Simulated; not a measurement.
Entries from a set of simulations; values are calculated unless marked as measured.

## Bilayer ScCl: surface electronic structure

The cell holds 8 atoms: 4 Cl and 4 Sc. Cell: a = 3.473 Å, b = 3.473 Å, c = 29.705 Å, α = 90.0°, β = 90.0°, γ = 120.0°. It derives from ScCl. How the cell was made: sheets cut from a layered crystal; 2 sheets.; then relaxed. Regions: L1, 1 atom (1 Cl); L2, 1 atom (1 Sc); L3, 1 atom (1 Sc); mid, 2 atoms (2 Cl); rest, 3 atoms (2 Sc and 1 Cl). Vacuum lies along c.

```xyz
8
Lattice="3.4730 0.0000 0.0000 -1.7365 3.0077 0.0000 0.0000 0.0000 29.7047" Properties=species:S:1:pos:R:3
Cl    0.0000    0.0000   21.9251
Sc    1.7365    1.0026   20.3521
Sc    0.0000    2.0051   17.8486
Cl    0.0000    0.0000   16.2887
Cl    0.0000    2.0051   13.4160
Sc    0.0000    0.0000   11.8562
Sc    1.7365    1.0026    9.3526
Cl    0.0000    2.0051    7.7796
```

```yaml
method: DFT, PBEsol, plane-wave PAW, default files, scalar-relativistic (and 1 further level or step)
program: unnamed code
settings_of_one_run: cutoff 420 eV, 12×12×1 k-mesh, Fermi-Dirac occupations, smearing width 0.02 eV, photon energies (21.2, 40.8, 1486.7, 5414.7) eV, gaussian fwhm 0.35 eV, lorentzian fwhm at zero 0.2 eV, lorentzian slope 0.05 eV per eV, sample temperature 300 K, light unpolarised, analyser angle 45 deg from the beam (unpolarised) or the polarisation (linear), emission gaussian fwhm 0.8 eV, emission angle 45 deg from the normal, DOS method Gaussian, spectral half width 0.2 eV, supercell matrix ([1, 0, 0], [0, 1, 0], [0, 0, 1]), primitive lattice ([3.473, 0.0, 0.0], [-1.7365, 3.007706, 0.0], [0.0, 0.0, 29.704745]) Å, paw
cost: 4 runs, 47 min in all on 4 threads of Arm Neoverse V1, shared host (the runs of this entry)
notes: The program’s warnings: xc potential rough in thin density. At 1486.7 eV the valence spectrum has its highest listed peak within 13 eV at 5.0 eV (Cl 3p), and the deeper Sc 3p line at 28.1 eV is higher still (without the spin–orbit splitting that a measurement shows).
work_function: 4.43 eV
sc_3d_centre_of_the_filled_part_above_minus_10_ev_from_the_plotted_curve_layer_3: -1.86 eV
```

The Fermi level of bilayer ScCl lies 4.43 eV below the vacuum. At 21.2 eV the valence spectrum has its highest listed peaks within 10.8 eV at 0.1 eV (Sc 3d) and 5.0 eV (Cl 3p).

[Logs are printed without paths, hosts, clocks, repeated set-up lines and the standing remarks that a program may print on its own settings, such as how far it seeks lower states.]

[Hosts, paths, dates, database ids (printed as entryN), source tags and the programs' standing remarks are cut or masked in the printed files.]

[Maps of the electrostatic potential energy from the program leave out the sawtooth potential of an applied field or a dipole correction, so their vacuum need not be flat; work functions include it.]
